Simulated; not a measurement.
# Ga2SeS (model structure): what the settings do to the optical spectrum

How far do the settings move the optical read-outs of Ga2SeS (model structure)? The structure is a model built here, which may or may not match a known phase.

Main program and level: unnamed code; DFT, PBE, plane-wave PAW, default files, scalar-relativistic, independent-particle optical response without local fields.

**1. Set-up**

The cell holds 4 atoms: 1 Se, 2 Ga and 1 S. Cell: a = 3.669 Å, b = 3.669 Å, c = 33.025 Å, α = 90.0°, β = 90.0°, γ = 60.0°. The Se of the upper face replaced by S in a single layer of GaSe. Vacuum lies along c. The height across the vacuum is the one that the program set for its solve, not the one typed.

**2. Relaxation**

The structure was built or cut out here, so it is relaxed before any spectrum is computed.

This step: DFT, PBE, plane-wave PAW, default files, scalar-relativistic, relaxation.

input.yaml reads:

```yaml
crystal:
  lattice:
    - [3.66890897, 0.0, 0.0]
    - [1.83445449, 3.17736837, 0.0]
    - [0.0, 0.0, 20.74487116]
  atoms:
    - { symbol: Se, position: [0.66666667, 0.66666667, 0.38882735] }
    - { symbol: Ga, position: [0.0, 0.0, 0.44290587] }
    - { symbol: Ga, position: [0.0, 0.0, 0.5570461] }
    - { symbol: S, position: [0.66666667, 0.66666667, 0.61117265] }
  periodic: [true, true, false]
kpoints:
  mp_grid: { grid: [8, 8, 1] }
scf:
  occupations: { method: fermi_dirac, width: 0.05 }
hamiltonian:
  xc: pbe
  pseudopotentials: { kind: paw }
output:
  forces: true
  stress: true
relax:
  f_tol: 0.02
  max_steps: 50
  cell: {}
```

Run with:

```
$ dft run input.yaml --threads 4 --pin off --max-ram 8192MiB --backend cpu --events-out ev --progress --plain --runs-dir out
```

Numbers of over 12 decimals in the logs are rounded to 6 here.

The log of the run:

```text
[...]
cell:  # Å, volume = 396.1269 Å³
    - [3.721604, -2.928212381713117e-9, 0]
    - [1.860802, 3.223003, 0]
    - [0, 0, 33.025049]
  atoms:
    - { symbol: Se, position: [0.666667, 0.666667, 0.241240] }
    - { symbol: Ga, position: [3.700743401643804e-17, -9.251858607474689e-18, 0.277967] }
    - { symbol: Ga, position: [3.700743401480776e-17, -9.251858607474689e-18, 0.352774] }
    - { symbol: S, position: [0.666667, 0.666667, 0.384300] }
[key lines of the parts left out:]
SCF converged after 9 iterations
Free energy (F): -13939.637934 eV
Fermi energy:    -4.948815 eV
P = ½ c Tr σ = 0.0246 N/m
```

Run time: 4.6 s. Hardware: 4 threads of AMD EPYC 9R45, shared host; peak memory 0.75 GiB; 17 s of CPU time.

With the open boundary the program solves in a cell lengthened to 33.0 Å along the normal; volumes below are of that cell.

The steps of the relaxation:

```csv
step,energy less that of the first step (eV),largest force component (eV/Å),volume (Å³)
1,0.0000,1.2127,384.99
2,-0.1186,0.2143,391.78
3,-0.1229,0.0490,395.07
4,-0.1233,0.0051,396.13
5*,-0.1238,0.0050,396.13
```

Relaxation steps marked * repeat the geometry before them on a plane-wave basis chosen anew for their cell, so energy and pressure can jump there.

Forces are held to the 6 operations that the run works with; a distortion that breaks them can't arise in this run.

```csv
cell as run,before,after,change
a (Å),3.669,3.722,+1.4 %
b (Å),3.669,3.722,+1.4 %
```

The atoms that moved most (Å, along periodic axes as changes of fractional coordinates times the final cell, across vacuum about the mean position):

```csv
atom,dx,dy,dz,length
Se1,0.000,0.000,-0.099,0.099
Ga3,0.000,0.000,0.095,0.095
S4,0.000,0.000,0.013,0.013
Ga2,0.000,0.000,-0.008,0.008
```

Final coordinates:

```xyz
4
Lattice="3.7216 0.0000 0.0000 1.8608 3.2230 0.0000 0.0000 0.0000 33.0250" Properties=species:S:1:pos:R:3
Se    3.7216    2.1487    7.9670
Ga    0.0000    0.0000    9.1799
Ga    0.0000    0.0000   11.6504
S     3.7216    2.1487   12.6915
```

The relaxation ends with a largest force component of 0.0050 eV/Å.

**3. Spectrum**

With the density converged, the vertical transitions are summed over the zone.

This step: DFT, PBE, plane-wave PAW, default files, scalar-relativistic, independent-particle optical response without local fields.

input.yaml reads:

```yaml
crystal:
  lattice:
    - [3.7216038207, -2.9e-09, 0.0]
    - [1.8608019129, 3.2230034501, 0.0]
    - [0.0, 0.0, 33.0250492031]
  atoms:
    - { symbol: Se, position: [0.6666666667, 0.6666666667, 0.2412400878] }
    - { symbol: Ga, position: [0.0, 0.0, 0.2779666081] }
    - { symbol: Ga, position: [0.0, 0.0, 0.3527744631] }
    - { symbol: S, position: [0.6666666667, 0.6666666667, 0.3842999654] }
  periodic: [true, true, false]
kpoints:
  mp_grid: { grid: [8, 8, 1] }
scf:
  occupations: { method: fixed }
hamiltonian:
  xc: pbe
  pseudopotentials: { kind: paw }
output:
  optics:
    e_range: [0, 15]
    de: 0.05
    sigma: 0.1
    nscf_kmesh: { grid: [15, 15, 1] }
    bands: { spectra_wanted_up_to: 15 }
```

The log of the run:

```text
[...]
Crystal: 4 atoms, lattice volume = 396.127 Å³
Basis set: ecut = 420 eV, 7779 PW (Γ)
Bands: 29, of which v1, the nominal top of the filled ones, is band 24 counted from 1 (23 counted from 0)
[...]
k-points: 10 of 64 (time reversal used)
[...]
SCF 1 converged in 13 iterations: F = -13939.637983 eV  dr2 = 4.03e-12
[...]
SCF converged after 13 iterations
Free energy (F): -13939.637983 eV
[...]
Fermi energy:    -6.018741 eV
[...]
(head of the table of spectra)
# eps_inf(xx yy zz) = 2.713626 2.713626 2.520773
# eps_inf_bands = all
# eps_inf_summed_bands(xx yy zz) = 2.699110 2.699110 2.506113
# eps_inf_completed(xx yy zz) = 2.713626 2.713626 2.520773
# k_sum = mesh_cells
# eps2_relative_error = 0.0004
# eps_inf_relative_error = 0.0040
# f_sum_n_eff(xx yy zz) = 18.739937 18.739937 18.668745 of n_electrons = 48.000000
# f_sum_n_eff_momentum_only(xx yy zz) = 19.617755 19.617755 19.509571
# n_bands = 91
# n_bands_set_by = photon_energy
# valid_up_to_ev = 21.678403
# evaluated_top_ev = 70.350000
# all_electron_strengths = true
# band_completion = completed
# lanczos_steps = 6
# wanted_up_to_ev = 15.000000
# change_inside_cells = 0.0000 (estimated)
```

The job ended after 28 s (4 threads; peak memory 1.5 GiB; 1.8 min of CPU time).

Read-outs, printed or worked out from the files:

```
static polarisability along x                         : 4.503 Å
onset (0.5 % absorbance, or the direct gap if higher) : 2.244 eV
strongest absorbance peak                             : 4.158 eV
peak absorbance                                       : 27.73 %
least direct gap on the mesh                          : 2.133 eV
bands summed                                          : 91
spectra valid up to                                   : 21.68 eV
program's estimate of the k-sum error in Im epsilon   : 0.04 %
electrons in the f-sum                                : 18.74
```

The absorbance of the free sheet, E ∥ x or y has structure finer than the step of the table below, so its rows give means over 0.5 eV, whole bins alone (the curve runs from 0 to 15 eV). Peaks (eV: height): 4.15: 27.7, 4.65: 27.4, 6.40: 20.1.

Table of absorbance of the free sheet, E ∥ x or y by photon energy; means over each step:

```csv
photon energy (eV),"absorbance of the free sheet, E ∥ x or y (%)"
1.5,0
2.0,0.0632
2.5,0.960
3.0,2.77
3.5,7.46
4.0,18.5
4.5,23.3
5.0,23.7
5.5,17.9
6.0,15.7
6.5,18.1
7.0,17.0
7.5,13.8
8.0,10.3
8.5,8.91
9.0,7.56
9.5,6.93
10.0,7.54
10.5,6.31
11.0,4.76
11.5,4.31
12.0,4.47
12.5,3.32
13.0,2.90
13.5,2.44
14.0,2.42
14.5,2.77
```

**4. Scissors of 0.5 eV**

The gap is opened by hand; the transitions move up and the static response falls.

input.yaml: that of step 3 with these lines changed.

```diff
@@ -23,2 +23,3 @@
     sigma: 0.1
+    scissors: 0.5
     nscf_kmesh: { grid: [15, 15, 1] }
```

The log of the run:

```text
[...]
Crystal: 4 atoms, lattice volume = 396.127 Å³
Basis set: ecut = 420 eV, 7779 PW (Γ)
Bands: 29, of which v1, the nominal top of the filled ones, is band 24 counted from 1 (23 counted from 0)
[...]
k-points: 10 of 64 (time reversal used)
[...]
SCF 1 converged in 13 iterations: F = -13939.637983 eV  dr2 = 4.03e-12
[...]
SCF converged after 13 iterations
Free energy (F): -13939.637983 eV
[...]
Fermi energy:    -6.018741 eV
[...]
(head of the table of spectra)
# eps_inf(xx yy zz) = 2.557250 2.557250 2.379032
# eps_inf_bands = all
# eps_inf_summed_bands(xx yy zz) = 2.542550 2.542550 2.364191
# eps_inf_completed(xx yy zz) = 2.557250 2.557250 2.379032
# k_sum = mesh_cells
# eps2_relative_error = 0.0004
# eps_inf_relative_error = 0.0040
# f_sum_n_eff(xx yy zz) = 18.650309 18.650309 18.582668 of n_electrons = 48.000000
# f_sum_n_eff_momentum_only(xx yy zz) = 19.548072 19.548072 19.439701
# n_bands = 88
# n_bands_set_by = photon_energy
# valid_up_to_ev = 21.809952
# evaluated_top_ev = 70.200000
# all_electron_strengths = true
# band_completion = completed
# lanczos_steps = 6
# wanted_up_to_ev = 15.000000
# change_inside_cells = 0.0000 (estimated)
```

Run time: 28 s. Hardware: 4 threads; peak memory 1.5 GiB.

This step gave:

* static polarisability along x: 4.093 Å
* onset (0.5 % absorbance, or the direct gap if higher): 2.728 eV
* strongest absorbance peak: 4.659 eV
* peak absorbance: 29.82 %
* least direct gap on the mesh: 2.633 eV
* bands summed: 88
* spectra valid up to: 21.81 eV
* electrons in the f-sum: 18.65

The absorbance of the free sheet has structure finer than the step of the table below, so its rows give means over 0.5 eV, whole bins alone (the curve runs from 0 to 15 eV). Peaks (eV: height): base run 4.15: 27.7, 4.65: 27.4, 6.40: 20.1; scissors of 0.5 eV 4.65: 29.8, 5.15: 29.3, 6.90: 21.3.

The runs together. The absorbance of the free sheet by photon energy; means over each step:

```csv
photon energy (eV),base run (%),scissors of 0.5 eV (%)
1.5,0,0
2.0,0.0632,0
2.5,0.960,0.0774
3.0,2.77,1.15
3.5,7.46,3.19
4.0,18.5,8.40
4.5,23.3,20.1
5.0,23.7,25.1
5.5,17.9,25.4
6.0,15.7,19.1
6.5,18.1,16.8
7.0,17.0,19.2
7.5,13.8,17.9
8.0,10.3,14.6
8.5,8.91,10.9
9.0,7.56,9.37
9.5,6.93,7.94
10.0,7.54,7.26
10.5,6.31,7.89
11.0,4.76,6.59
11.5,4.31,4.97
12.0,4.47,4.49
12.5,3.32,4.64
13.0,2.90,3.45
13.5,2.44,3.01
14.0,2.42,2.52
14.5,2.77,2.51
```

The static polarisability goes from 4.50 to 4.09 Å, the least direct gap goes from 2.13 to 2.63 eV, the onset goes from 2.24 to 2.73 eV and the strongest peak goes from 4.16 to 4.66 eV, at about the same cost.

**5. Functional LDA**

The cell stays as it is, so only the potential changes with the functional.

This step: DFT, LDA, plane-wave PAW, default files, scalar-relativistic, independent-particle optical response without local fields.

input.yaml: that of step 4 with these lines changed.

```diff
@@ -16,3 +16,3 @@
 hamiltonian:
-  xc: pbe
+  xc: lda
   pseudopotentials: { kind: paw }
@@ -23,3 +23,2 @@
     sigma: 0.1
-    scissors: 0.5
     nscf_kmesh: { grid: [15, 15, 1] }
```

The log of the run:

```text
[...]
Crystal: 4 atoms, lattice volume = 396.127 Å³
Basis set: ecut = 420 eV, 7779 PW (Γ)
Bands: 29, of which v1, the nominal top of the filled ones, is band 24 counted from 1 (23 counted from 0)
[...]
k-points: 10 of 64 (time reversal used)
[...]
SCF 1 converged in 14 iterations: F = -13668.903829 eV  dr2 = 1.63e-12
[...]
SCF converged after 14 iterations
Free energy (F): -13668.903829 eV
[...]
Fermi energy:    -6.231370 eV
[...]
(head of the table of spectra)
# eps_inf(xx yy zz) = 2.819286 2.819286 2.593267
# eps_inf_bands = all
# eps_inf_summed_bands(xx yy zz) = 2.804744 2.804744 2.578582
# eps_inf_completed(xx yy zz) = 2.819286 2.819286 2.593267
# k_sum = mesh_cells
# eps2_relative_error = 0.0004
# eps_inf_relative_error = 0.0039
# f_sum_n_eff(xx yy zz) = 18.746083 18.746083 18.672497 of n_electrons = 48.000000
# f_sum_n_eff_momentum_only(xx yy zz) = 19.702656 19.702656 19.598876
# n_bands = 91
# n_bands_set_by = photon_energy
# valid_up_to_ev = 21.844905
# evaluated_top_ev = 70.650000
# all_electron_strengths = true
# band_completion = completed
# lanczos_steps = 6
# wanted_up_to_ev = 15.000000
# change_inside_cells = 0.0000 (estimated)
```

It took 28 s on 4 threads; peak memory 1.5 GiB.

Read-outs, printed or worked out from the files:

```
static polarisability along x                         : 4.781 Å
onset (0.5 % absorbance, or the direct gap if higher) : 2.055 eV
strongest absorbance peak                             : 4.041 eV
peak absorbance                                       : 29.46 %
least direct gap on the mesh                          : 1.967 eV
bands summed                                          : 91
spectra valid up to                                   : 21.84 eV
electrons in the f-sum                                : 18.75
```

The absorbance of the free sheet has structure finer than the step of the table below, so its rows give means over 0.5 eV, whole bins alone (the curve runs from 0 to 15 eV). Peaks (eV: height): base run 4.15: 27.7, 4.65: 27.4, 6.40: 20.1; functional LDA 4.05: 29.4, 4.50: 27.9, 6.30: 19.7.

The runs together. Absorbance of the free sheet against photon energy; means over each step:

```csv
photon energy (eV),base run (%),functional LDA (%)
1.5,0,0
2.0,0.0632,0.411
2.5,0.960,1.00
3.0,2.77,4.16
3.5,7.46,8.64
4.0,18.5,21.6
4.5,23.3,24.5
5.0,23.7,21.7
5.5,17.9,16.8
6.0,15.7,16.5
6.5,18.1,17.6
7.0,17.0,16.9
7.5,13.8,12.6
8.0,10.3,9.36
8.5,8.91,8.86
9.0,7.56,7.02
9.5,6.93,6.89
10.0,7.54,7.13
10.5,6.31,5.94
11.0,4.76,4.74
11.5,4.31,4.03
12.0,4.47,4.43
12.5,3.32,3.12
13.0,2.90,2.68
13.5,2.44,2.33
14.0,2.42,2.40
14.5,2.77,2.68
```

The static polarisability goes from 4.50 to 4.78 Å, the least direct gap goes from 2.13 to 1.97 eV, the onset goes from 2.24 to 2.06 eV and the strongest peak goes from 4.16 to 4.04 eV, at about the same cost.

**6. Runs side by side**

Times are for 4 threads of AMD EPYC 9R45, shared host. Results by setting:

```csv
no.,run,static polarisability along x (Å),least direct gap on the mesh (eV),"onset (0.5 % absorbance, or the direct gap if higher) (eV)",strongest absorbance peak (eV),time,memory (GiB)
1,spectrum,4.503,2.133,2.244,4.158,28 s,1.5
2,scissors of 0.5 eV,4.093,2.633,2.728,4.659,28 s,1.5
3,functional LDA,4.781,1.967,2.055,4.041,28 s,1.5
```

**7. Outcome**

- static polarisability along x: 4.50 Å
- onset (0.5 % absorbance, or the direct gap if higher): 2.24 eV
- strongest absorbance peak: 4.16 eV
- peak absorbance: 27.7 %

In words: The static polarisability moves most in “scissors of 0.5 eV” (-9 %) and “functional LDA” (+6 %). In the base run the highest peak of the absorbance is 27.7 % of normally incident light, at 4.16 eV (E ∥ x, up to 15 eV). Across the runs of step 6 the static polarisability along x runs from 4.09 Å (scissors of 0.5 eV) to 4.78 Å (functional LDA). Excitons and phonon-assisted transitions are missing, and so are local fields; PBE gaps are as a rule too small, which pulls the onset down and the polarisability up. In the base run ε includes the program's bounded estimate of what the bands above those summed add. In the base run the cell is 33.0 Å high, and the in-plane polarisability is (ε − 1) times that height over 4π; a run in another cell uses its own height.

[Logs are printed without paths, hosts, clocks, repeated set-up lines and the standing remarks that a program may print on its own settings, such as how far it seeks lower states.]

[Hosts, paths, dates, database ids (printed as entryN), source tags and the programs' standing remarks are cut or masked in the printed files.]
